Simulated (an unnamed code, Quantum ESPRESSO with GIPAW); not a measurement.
# Polymorphs of SiO2 and their 29Si parameters

All values are calculated: GIPAW with PBEsol, plane-wave PAW files from pslibrary 1.0.0 recipes, without spin-orbit coupling (Quantum ESPRESSO with GIPAW, a patched development version). Reference lines, from the same functional and files: 29Si: δ = (325.3 − σ), zero at TMS, fitted to 10 measured values, from Al2Si2O5(OH)4, BaSiO3, CaAl2Si2H4O10, Li2Si2O5, LiAlSi2O6, Na2Si2O5, SiO2 and SrLi2SiO4, with a scatter of 1.6 ppm r.m.s., with σ taken with the shape term of a sphere. Kinds of site that fitted badly were split off after the misses were seen, so the scatter is that of the points kept. Spans are on the shift scale, from tensors without the shape term.

Some cells are computed entries of the Materials Project and may be hypothetical forms.

4 structures of SiO2 from crystal databases, some of which may be hypothetical or stable only far from ambient conditions:

```tsv
form	space group	atoms in the primitive cell	its edges (Å)	geometry	Si sites
A	R32	9	5.28, 5.28, 5.28	atoms relaxed	SiO4, Q4 (3 atoms)
B	Ama2	12	8.28, 5.06, 5.06	atoms relaxed	SiO4, Q4 (4 atoms)
C	P4_2/mcm	24	8.23, 8.23, 5.56	atoms relaxed	SiO4, Q4 (8 atoms)
D	Fddd	12	8.74, 7.73, 5.27	atoms relaxed	SiO4, Q4 (4 atoms)
```

One of them gives these 29Si lines:

```tsv
δ_iso (ppm)	relative area	span (ppm)
-106.5	1	26.9
```

Simulated spectrum: 29Si static powder, 20 T (169.3 MHz), lines broadened by 0.8 ppm; rigid lattice, with dipolar and J couplings left out.

δ (ppm), intensity and a bar:
```
    -89.6       0.00 
    -90.7       0.00 
    -91.8       0.00 
    -92.9       0.01 
    -93.9       0.22 #######
    -95.0       0.40 ############
    -96.1       0.42 #############
    -97.2       0.44 #############
    -98.3       0.47 ##############
    -99.4       0.49 ###############
   -100.4       0.53 ################
   -101.5       0.57 #################
   -102.6       0.64 ###################
   -103.7       0.75 #######################
   -104.7       1.00 ##############################
   -104.8       1.00 ##############################
   -105.8       0.75 #######################
   -106.9       0.63 ###################
   -107.9       0.57 #################
   -109.0       0.52 ################
   -110.1       0.48 ##############
   -111.1       0.45 ##############
   -112.2       0.43 #############
   -113.3       0.41 ############
   -114.4       0.39 ############
   -115.5       0.38 ###########
   -116.6       0.36 ###########
   -117.7       0.35 ###########
   -118.7       0.34 ##########
   -119.8       0.32 ##########
   -120.9       0.15 ####
   -121.9       0.01 
   -123.0       0.00 
   -124.1       0.00 
   -125.1       0.00
```

Most prominent maxima (ppm: height): -104.8: 1.00.

Q: Which of the structures gives this set of lines?

Form A (R32). The calculated lines of all forms:

```tsv
form	δ_iso (ppm)	relative area	span (ppm)
A	-106.5	1	26.9
B	-111.9	1	4.8
C	-106.6	1	17.9
D	-117.4	1	9.3
```

What tells it apart: from B, the span (27 against 5 ppm); from C, the span (27 against 18 ppm); from D, the position, 10.9 ppm apart in the mean, several times the scatter of the reference line.

Measured cost of this study's runs, whether or not they are used above (PBEsol, SiO2), on shared hosts:

| program | run | atoms | k-mesh | cutoff | hardware | wall time |
| --- | --- | --- | --- | --- | --- | --- |
| unnamed code | SCF and fields at the nuclei | 12 | 4×4×4 | 420 eV | 4 threads of Arm Neoverse V1 | 2.2 s |
| unnamed code | SCF and fields at the nuclei | 24 | 3×3×3 | 420 eV | 4 threads of Arm Neoverse V2 | 3.1 s |
| unnamed code | SCF and fields at the nuclei | 12 | 2×4×4 | 420 eV | 4 threads of Arm Neoverse V2 | 2.5 s |
| unnamed code | SCF and fields at the nuclei | 9 | 4×4×4 | 420 eV | 4 threads of Arm Neoverse V2 | 2.6 s |

Each time is that of one step. Some steps read the files of earlier runs, which need not all be listed here.

[Logs are printed without paths, hosts, clocks, repeated set-up lines and the standing remarks that a program may print on its own settings, such as how far it seeks lower states.]

[Hosts, paths, dates, database ids (printed as entryN), source tags and the programs' standing remarks are cut or masked in the printed files.]

[This study's Quantum ESPRESSO runs used a patched development version (8.0dev).]
